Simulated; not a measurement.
**Cost against accuracy in the optics of MnF2 (model structure)**

Aim: to see which settings the spectrum of MnF2 (model structure) depends on, and what each costs. The cell was made here by substitution or stacking, whether or not such a phase is known.

Main program and level: unnamed code; DFT, PBE, plane-wave PAW, default files, scalar-relativistic, independent-particle optical response without local fields.

Report form: the programs' logs are mostly left out.

### 1. The starting structure

The cell holds 3 atoms: 1 Mn and 2 F. Cell: a = 2.816 Å, b = 2.816 Å, c = 28.248 Å, α = 90.0°, β = 90.0°, γ = 60.0°. All Cl replaced by F in a single layer of MnCl2. Vacuum lies along c. The height across the vacuum is the one that the program set for its solve, not the one typed.

### 2. Relaxation

The structure was built or cut out here, so it is relaxed before any spectrum is computed.

This step: DFT, PBE, plane-wave PAW, default files, scalar-relativistic, relaxation.

input.yaml reads:

```yaml
crystal:
  lattice:
    - [2.81554519, 0.0, 0.0]
    - [1.40777259, 2.43833366, 0.0]
    - [0.0, 0.0, 18.91166667]
  atoms:
    - { symbol: Mn, position: [0.66666667, 0.66666667, 0.5], spin: 4.0 }
    - { symbol: F, position: [0.0, 0.0, 0.55880158] }
    - { symbol: F, position: [0.33333333, 0.33333333, 0.44119842] }
  periodic: [true, true, false]
magnetization:
  spin_polarized: true
kpoints:
  mp_grid: { grid: [11, 11, 1] }
scf:
  occupations: { method: fermi_dirac, width: 0.05 }
hamiltonian:
  xc: pbe
  pseudopotentials: { kind: paw }
output:
  forces: true
  stress: true
relax:
  f_tol: 0.02
  max_steps: 50
  cell: {}
```

Command:

```console
dft run input.yaml --threads 4 --pin off --max-ram 8192MiB --backend cpu --events-out ev --progress --plain --runs-dir out
```

It took 14 s on 4 threads of AMD EPYC 9R45, shared host; peak memory 0.73 GiB; 49 s of CPU time.

With the open boundary the program solves in a cell lengthened to 28.2 Å along the normal; volumes below are of that cell.

Relaxation path:

| step | energy less that of the first step (eV) | largest force component (eV/Å) | volume (Å³) |
| --- | --- | --- | --- |
| 1 | 0.0000 | 2.2878 | 193.93 |
| 2 | -0.7919 | 0.9153 | 213.36 |
| 3 | -1.1208 | 0.2066 | 233.65 |
| 4 | -1.1531 | 0.0406 | 245.15 |
| 5 | -1.1547 | 0.0127 | 243.82 |
| 6 | -1.1547 | 0.0002 | 243.85 |
| 7* | -1.3585 | 0.0062 | 243.85 |
| 8 | -1.4389 | 0.0047 | 257.50 |
| 9 | -1.4496 | 0.0133 | 270.82 |
| 10* | -1.4866 | 0.0134 | 270.82 |
| 11 | -1.4862 | 0.0036 | 272.90 |
| 12 | -1.4860 | 0.0035 | 273.23 |
| 13* | -1.4876 | 0.0034 | 273.23 |

Relaxation steps marked * repeat the geometry before them on a plane-wave basis chosen anew for their cell, so energy and pressure can jump there.

Forces are held to the 12 operations that the run works with; a distortion that breaks them can't arise in this run.

| cell as run | before | after | change |
| --- | --- | --- | --- |
| a (Å) | 2.816 | 3.342 | +18.7 % |
| b (Å) | 2.816 | 3.342 | +18.7 % |

The atoms that moved most (Å, along periodic axes as changes of fractional coordinates times the final cell, across vacuum about the mean position):

| atom | dx | dy | dz | length |
| --- | --- | --- | --- | --- |
| F3 | 0.000 | 0.000 | 0.151 | 0.151 |
| F2 | 0.000 | 0.000 | -0.151 | 0.151 |

Final coordinates:

```xyz
3
Lattice="3.3420 0.0000 0.0000 1.6710 2.8942 0.0000 0.0000 0.0000 28.2481" Properties=species:S:1:pos:R:3
Mn    3.3420    1.9295    9.4558
F     0.0000    0.0000   10.4172
F     1.6710    0.9647    8.4945
```

The relaxation ends with a largest force component of 0.0034 eV/Å.

### 3. Spectrum

The spectrum is a sum over vertical transitions between filled and empty bands at the fixed density, so many empty bands are needed.

This step: DFT, PBE, plane-wave PAW, default files, scalar-relativistic, independent-particle optical response without local fields.

input.yaml reads:

```yaml
crystal:
  lattice:
    - [3.3419570908, 3.4e-09, 0.0]
    - [1.6709785424, 2.8942197407, 0.0]
    - [0.0, 0.0, 16.92]
  atoms:
    - { symbol: Mn, position: [0.6666666667, 0.6666666667, 0.5], spin: 4.0 }
    - { symbol: F, position: [0.0, 0.0, 0.5568165905] }
    - { symbol: F, position: [0.3333333333, 0.3333333333, 0.4431834095] }
magnetization:
  spin_polarized: true
kpoints:
  mp_grid: { grid: [9, 9, 1] }
scf:
  occupations: { method: gaussian, width: 0.02 }
hamiltonian:
  xc: pbe
  pseudopotentials: { kind: paw }
output:
  optics:
    e_range: [0, 12]
    de: 0.05
    sigma: 0.15
    nscf_kmesh: { grid: [18, 18, 1] }
    bands: { spectra_wanted_up_to: 12 }
```

Elapsed: 11 s, on 4 threads; peak memory 1.1 GiB.

Read-outs, printed or worked out from the files:

| Quantity | Value |
| --- | --- |
| magnetization | 5.000 μB |
| absolute magnetization | 5.001 μB |
| site moments | 4.226, 0.1029, 0.1029 μB |
| static polarisability along x | 0.5855 Å |
| onset (0.5 % absorbance, or the direct gap if higher) | 4.681 eV |
| strongest absorbance peak | 8.272 eV |
| peak absorbance | 7.964 % |
| least direct gap on the mesh | 2.322 eV |
| bands summed | 39 |
| spectra valid up to | 16.59 eV |
| program's estimate of the k-sum error in Im epsilon | 0.7 % |
| electrons in the f-sum | 7.876 |

The absorbance of the free sheet, E ∥ x or y has structure finer than the step of the table below, so its rows give means over 0.25 eV, whole bins alone (the curve runs from 0 to 12 eV). Peaks (eV: height): 8.250: 7.93, 9.050: 6.80.

Table of absorbance of the free sheet, E ∥ x or y by photon energy; means over each step:

photon energy (eV), absorbance of the free sheet, E ∥ x or y (%) and a bar:
```
     2.00       0.00 
     2.25       0.00 
     2.50       0.02 
     2.75       0.05 
     3.00       0.06 
     3.25       0.08 
     3.50       0.09 
     3.75       0.11 
     4.00       0.14 #
     4.25       0.17 #
     4.50       0.29 #
     4.75       0.52 ##
     5.00       0.50 ##
     5.25       0.46 ##
     5.50       0.42 ##
     5.75       0.39 ##
     6.00       0.37 #
     6.25       0.43 ##
     6.50       1.16 #####
     6.75       2.88 ###########
     7.00       4.35 #################
     7.25       4.28 #################
     7.50       4.92 ###################
     7.75       4.88 ###################
     8.00       5.74 #######################
     8.25       7.58 ##############################
     8.50       5.70 #######################
     8.75       3.78 ###############
     9.00       6.03 ########################
     9.25       3.97 ################
     9.50       2.15 ########
     9.75       2.09 ########
    10.00       2.23 #########
    10.25       2.43 ##########
    10.50       2.45 ##########
    10.75       2.39 #########
    11.00       2.69 ###########
    11.25       2.91 ############
    11.50       2.81 ###########
    11.75       2.72 ###########
```

### 4. Functional r2SCAN

r2SCAN is a meta-GGA; through the kinetic-energy density it tends to open gaps somewhat over a GGA.

This step: DFT, r2SCAN, plane-wave PAW, default files, scalar-relativistic, independent-particle optical response without local fields.

input.yaml: that of step 3 with these lines changed.

```diff
@@ -16,3 +16,3 @@
 hamiltonian:
-  xc: pbe
+  xc: r2scan
   pseudopotentials: { kind: paw }
```

The job ended after 24 s (4 threads; peak memory 1.5 GiB).

Numbers from this step:

| Item | Value |
| --- | --- |
| absolute magnetization | 5.002 μB |
| site moments | 4.291, 0.08920, 0.08920 μB |
| static polarisability along x | 0.4848 Å |
| onset (0.5 % absorbance, or the direct gap if higher) | 5.648 eV |
| strongest absorbance peak | 9.653 eV |
| peak absorbance | 7.860 % |
| least direct gap on the mesh | 3.110 eV |
| bands summed | 37 |
| spectra valid up to | 16.65 eV |
| program's estimate of the k-sum error in Im epsilon | 0.75 % |
| electrons in the f-sum | 7.699 |

The absorbance of the free sheet has structure finer than the step of the table below, so its rows give means over 0.25 eV, whole bins alone (the curve runs from 0 to 12 eV). Peaks (eV: height): base run 8.250: 7.93, 9.050: 6.80; functional r2SCAN 8.250: 4.57, 9.650: 7.86, 10.450: 6.51.

The runs together. The absorbance of the free sheet by photon energy; means over each step:

| photon energy (eV) | base run (%) | functional r2SCAN (%) |
| --- | --- | --- |
| 2.00 | 3.9e-5 | 0 |
| 2.25 | 0.00335 | 0 |
| 2.50 | 0.0225 | 0 |
| 2.75 | 0.0461 | 1.2e-5 |
| 3.00 | 0.0649 | 0.00173 |
| 3.25 | 0.0804 | 0.0157 |
| 3.50 | 0.0942 | 0.0368 |
| 3.75 | 0.113 | 0.0547 |
| 4.00 | 0.137 | 0.0700 |
| 4.25 | 0.166 | 0.0836 |
| 4.50 | 0.294 | 0.0996 |
| 4.75 | 0.516 | 0.119 |
| 5.00 | 0.503 | 0.141 |
| 5.25 | 0.455 | 0.179 |
| 5.50 | 0.417 | 0.352 |
| 5.75 | 0.388 | 0.505 |
| 6.00 | 0.369 | 0.472 |
| 6.25 | 0.432 | 0.432 |
| 6.50 | 1.16 | 0.399 |
| 6.75 | 2.88 | 0.374 |
| 7.00 | 4.35 | 0.361 |
| 7.25 | 4.28 | 0.473 |
| 7.50 | 4.92 | 1.10 |
| 7.75 | 4.88 | 1.76 |
| 8.00 | 5.74 | 2.99 |
| 8.25 | 7.58 | 4.36 |
| 8.50 | 5.70 | 3.70 |
| 8.75 | 3.78 | 5.01 |
| 9.00 | 6.03 | 4.87 |
| 9.25 | 3.97 | 4.95 |
| 9.50 | 2.15 | 6.57 |
| 9.75 | 2.09 | 7.08 |
| 10.00 | 2.23 | 4.41 |
| 10.25 | 2.43 | 4.27 |
| 10.50 | 2.45 | 5.61 |
| 10.75 | 2.39 | 2.92 |
| 11.00 | 2.69 | 2.38 |
| 11.25 | 2.91 | 2.50 |
| 11.50 | 2.81 | 2.33 |
| 11.75 | 2.72 | 2.41 |

The static polarisability goes from 0.585 to 0.485 Å, the least direct gap goes from 2.32 to 3.11 eV, the onset goes from 4.68 to 5.65 eV and the strongest peak goes from 8.27 to 9.65 eV, at 2.2 times the base run's time.

### 5. Cutoff, 600 eV

The plane-wave cutoff bounds the basis of the wave functions.

This step: DFT, PBE, plane-wave PAW, default files, scalar-relativistic, independent-particle optical response without local fields.

input.yaml: that of step 4 with these lines changed.

```diff
@@ -16,4 +16,6 @@
 hamiltonian:
-  xc: r2scan
+  xc: pbe
   pseudopotentials: { kind: paw }
+basis:
+  ecutwfc: 600
 output:
```

Wall time 18 s (4 threads); peak memory 1.5 GiB.

Numbers from this step:

| Item | Value |
| --- | --- |
| absolute magnetization | 5.001 μB |
| site moments | 4.226, 0.1029, 0.1029 μB |
| static polarisability along x | 0.5855 Å |
| onset (0.5 % absorbance, or the direct gap if higher) | 4.680 eV |
| strongest absorbance peak | 8.273 eV |
| peak absorbance | 7.962 % |
| least direct gap on the mesh | 2.322 eV |
| bands summed | 39 |
| spectra valid up to | 16.61 eV |
| program's estimate of the k-sum error in Im epsilon | 0.7 % |
| electrons in the f-sum | 7.878 |

The absorbance of the free sheet has structure finer than the step of the table below, so its rows give means over 0.5 eV, whole bins alone (the curve runs from 0 to 12 eV). Peaks (eV: height): base run 8.25: 7.93, 9.05: 6.80; cutoff, 600 eV 8.25: 7.93, 9.05: 6.81.

The runs together. Absorbance of the free sheet against photon energy; means over each step:

| photon energy (eV) | base run (%) | cutoff, 600 eV (%) |
| --- | --- | --- |
| 2.0 | 2.5e-4 | 2.5e-4 |
| 2.5 | 0.0228 | 0.0229 |
| 3.0 | 0.0645 | 0.0645 |
| 3.5 | 0.0949 | 0.0949 |
| 4.0 | 0.137 | 0.137 |
| 4.5 | 0.315 | 0.316 |
| 5.0 | 0.502 | 0.502 |
| 5.5 | 0.418 | 0.418 |
| 6.0 | 0.373 | 0.373 |
| 6.5 | 1.26 | 1.25 |
| 7.0 | 4.05 | 4.05 |
| 7.5 | 4.80 | 4.80 |
| 8.0 | 5.98 | 5.98 |
| 8.5 | 5.72 | 5.73 |
| 9.0 | 5.20 | 5.20 |
| 9.5 | 2.33 | 2.33 |
| 10.0 | 2.24 | 2.24 |
| 10.5 | 2.44 | 2.44 |
| 11.0 | 2.68 | 2.68 |
| 11.5 | 2.82 | 2.82 |

The static polarisability hardly moves (0.5855 to 0.5855 Å), the least direct gap stays at 2.32 eV, the onset stays at 4.68 eV and the strongest peak stays at 8.27 eV, at 1.6 times the base run's time.

### 6. One more variant

In this try the input is made faulty on purpose, to show what that does.

input.yaml: that of step 5 with these lines changed.

```diff
@@ -15,2 +15,3 @@
   occupations: { method: gaussian, width: 0.02 }
+  max_iter: 60
 hamiltonian:
@@ -18,4 +19,2 @@
   pseudopotentials: { kind: paw }
-basis:
-  ecutwfc: 600
 output:
@@ -27 +26,2 @@
     bands: { spectra_wanted_up_to: 12 }
+    nbands: 2000
```

Elapsed: 0.02 s, on 4 threads; peak memory 0.032 GiB.

The run ended with an error.

The program's message: “Error: YAML parse error: error: line 27 column 5: unknown field `nbands`, expected one of e_range, de, sigma, scheme, scissors, drude_damping, nscf_kmesh, kdotp_interpolation, bands, direct_gap_floor, …”

The change that led to it: output.optics.nbands = 2000.

The base run's input doesn't have this fault.

### 7. Functional LDA

Another local or semilocal functional on the same cell shows how much of the result is the choice of functional.

This step: DFT, LDA, plane-wave PAW, default files, scalar-relativistic, independent-particle optical response without local fields.

input.yaml: that of step 6 with these lines changed.

```diff
@@ -15,5 +15,4 @@
   occupations: { method: gaussian, width: 0.02 }
-  max_iter: 60
 hamiltonian:
-  xc: pbe
+  xc: lda
   pseudopotentials: { kind: paw }
@@ -26,2 +25 @@
     bands: { spectra_wanted_up_to: 12 }
-    nbands: 2000
```

It took 12 s on 4 threads; peak memory 1.1 GiB; 45 s of CPU time.

Numbers from this step:

```
absolute magnetization                                : 5.000 μB
site moments                                          : 4.197, 0.1091, 0.1091 μB
static polarisability along x                         : 0.6237 Å
onset (0.5 % absorbance, or the direct gap if higher) : 4.591 eV
strongest absorbance peak                             : 8.074 eV
peak absorbance                                       : 8.158 %
least direct gap on the mesh                          : 2.137 eV
bands summed                                          : 38
spectra valid up to                                   : 15.97 eV
program's estimate of the k-sum error in Im epsilon   : 0.91 %
electrons in the f-sum                                : 7.967
```

The absorbance of the free sheet has structure finer than the step of the table below, so its rows give means over 0.5 eV, whole bins alone (the curve runs from 0 to 12 eV). Peaks (eV: height): base run 8.25: 7.93, 9.05: 6.80; functional LDA 8.05: 8.13, 8.90: 6.80.

The runs together. Absorbance of the free sheet against photon energy; means over each step:

| photon energy (eV) | base run (%) | functional LDA (%) |
| --- | --- | --- |
| 1.5 | 0 | 0 |
| 2.0 | 2.5e-4 | 0.00343 |
| 2.5 | 0.0228 | 0.0426 |
| 3.0 | 0.0645 | 0.0809 |
| 3.5 | 0.0949 | 0.116 |
| 4.0 | 0.137 | 0.168 |
| 4.5 | 0.315 | 0.385 |
| 5.0 | 0.502 | 0.562 |
| 5.5 | 0.418 | 0.471 |
| 6.0 | 0.373 | 0.620 |
| 6.5 | 1.26 | 2.81 |
| 7.0 | 4.05 | 4.33 |
| 7.5 | 4.80 | 5.07 |
| 8.0 | 5.98 | 7.20 |
| 8.5 | 5.72 | 4.34 |
| 9.0 | 5.20 | 4.95 |
| 9.5 | 2.33 | 2.23 |
| 10.0 | 2.24 | 2.41 |
| 10.5 | 2.44 | 2.39 |
| 11.0 | 2.68 | 2.88 |
| 11.5 | 2.82 | 2.92 |

The static polarisability goes from 0.585 to 0.624 Å, the least direct gap goes from 2.32 to 2.14 eV, the onset goes from 4.68 to 4.59 eV and the strongest peak goes from 8.27 to 8.07 eV, at about the same cost.

### 8. Functional PBEsol

The geometry of step 3 again, with the functional changed.

This step: DFT, PBEsol, plane-wave PAW, default files, scalar-relativistic, independent-particle optical response without local fields.

input.yaml: that of step 7 with these lines changed.

```diff
@@ -16,3 +16,3 @@
 hamiltonian:
-  xc: lda
+  xc: pbesol
   pseudopotentials: { kind: paw }
```

Total energies of two functionals don't compare.

Elapsed: 11 s, on 4 threads; peak memory 1.1 GiB; 43 s of CPU time.

This step gave:

```
site moments                                          : 4.214, 0.1006, 0.1006 μB
static polarisability along x                         : 0.5993 Å
onset (0.5 % absorbance, or the direct gap if higher) : 4.672 eV
strongest absorbance peak                             : 8.263 eV
peak absorbance                                       : 8.045 %
least direct gap on the mesh                          : 2.234 eV
bands summed                                          : 39
spectra valid up to                                   : 16.57 eV
program's estimate of the k-sum error in Im epsilon   : 0.81 %
electrons in the f-sum                                : 7.962
```

The absorbance of the free sheet has structure finer than the step of the table below, so its rows give means over 0.5 eV, whole bins alone (the curve runs from 0 to 12 eV). Peaks (eV: height): base run 8.25: 7.93, 9.05: 6.80; functional PBEsol 8.25: 8.03, 9.05: 6.85.

The runs together. The absorbance of the free sheet by photon energy; means over each step:

| photon energy (eV) | base run (%) | functional PBEsol (%) |
| --- | --- | --- |
| 1.5 | 0 | 0 |
| 2.0 | 2.5e-4 | 0.00107 |
| 2.5 | 0.0228 | 0.0322 |
| 3.0 | 0.0645 | 0.0729 |
| 3.5 | 0.0949 | 0.105 |
| 4.0 | 0.137 | 0.153 |
| 4.5 | 0.315 | 0.323 |
| 5.0 | 0.502 | 0.542 |
| 5.5 | 0.418 | 0.454 |
| 6.0 | 0.373 | 0.408 |
| 6.5 | 1.26 | 1.41 |
| 7.0 | 4.05 | 4.17 |
| 7.5 | 4.80 | 4.99 |
| 8.0 | 5.98 | 6.11 |
| 8.5 | 5.72 | 5.72 |
| 9.0 | 5.20 | 5.27 |
| 9.5 | 2.33 | 2.40 |
| 10.0 | 2.24 | 2.36 |
| 10.5 | 2.44 | 2.43 |
| 11.0 | 2.68 | 2.77 |
| 11.5 | 2.82 | 2.87 |

The static polarisability goes from 0.585 to 0.599 Å, the least direct gap goes from 2.32 to 2.23 eV, the onset goes from 4.68 to 4.67 eV and the strongest peak hardly moves (8.272 to 8.263 eV), at about the same cost.

### 9. Runs side by side

Missteps, static runs and runs along another axis are left out of this table.

Times are for 4 threads of AMD EPYC 9R45, shared host. Results by setting:

| no. | run | static polarisability along x (Å) | least direct gap on the mesh (eV) | onset (0.5 % absorbance, or the direct gap if higher) (eV) | strongest absorbance peak (eV) | time | memory (GiB) |
| --- | --- | --- | --- | --- | --- | --- | --- |
| 1 | spectrum | 0.5855 | 2.322 | 4.681 | 8.272 | 11 s | 1.1 |
| 2 | functional r2SCAN | 0.4848 | 3.110 | 5.648 | 9.653 | 24 s | 1.5 |
| 3 | cutoff, 600 eV | 0.5855 | 2.322 | 4.680 | 8.273 | 18 s | 1.5 |
| 4 | functional LDA | 0.6237 | 2.137 | 4.591 | 8.074 | 12 s | 1.1 |
| 5 | functional PBEsol | 0.5993 | 2.234 | 4.672 | 8.263 | 11 s | 1.1 |

### 10. Results

```yaml
static_polarisability_along_x: 0.585 Å
onset_0p5_absorbance_or_the_direct_gap_if_higher: 4.68 eV
strongest_absorbance_peak: 8.27 eV
peak_absorbance: 7.96 %
```

The static polarisability, missteps apart, moves most in “functional r2SCAN” (-17 %), “functional LDA” (+7 %) and “functional PBEsol” (+2 %). It changes by under 1 % in “cutoff, 600 eV”. The absorbance passes 0.5 % only at 4.68 eV, 2.36 eV above the least direct gap: the lowest transitions are weak or forbidden for this polarisation, or few states take part. Across the runs of step 9 the static polarisability along x runs from 0.485 Å (functional r2SCAN) to 0.624 Å (functional LDA), while the wall time spans a factor of 2.2. Excitons and phonon-assisted transitions are missing, and so are local fields; PBE gaps are as a rule too small, which pulls the onset down and the polarisability up. In the base run ε includes the program's bounded estimate of what the bands above those summed add. The magnetic state comes from one start and need not be the lowest. In the base run the cell is 16.9 Å high, and the in-plane polarisability is (ε − 1) times that height over 4π; a run in another cell uses its own height.

[Logs are printed without paths, hosts, clocks, repeated set-up lines and the standing remarks that a program may print on its own settings, such as how far it seeks lower states.]

[Hosts, paths, dates, database ids (printed as entryN), source tags and the programs' standing remarks are cut or masked in the printed files.]
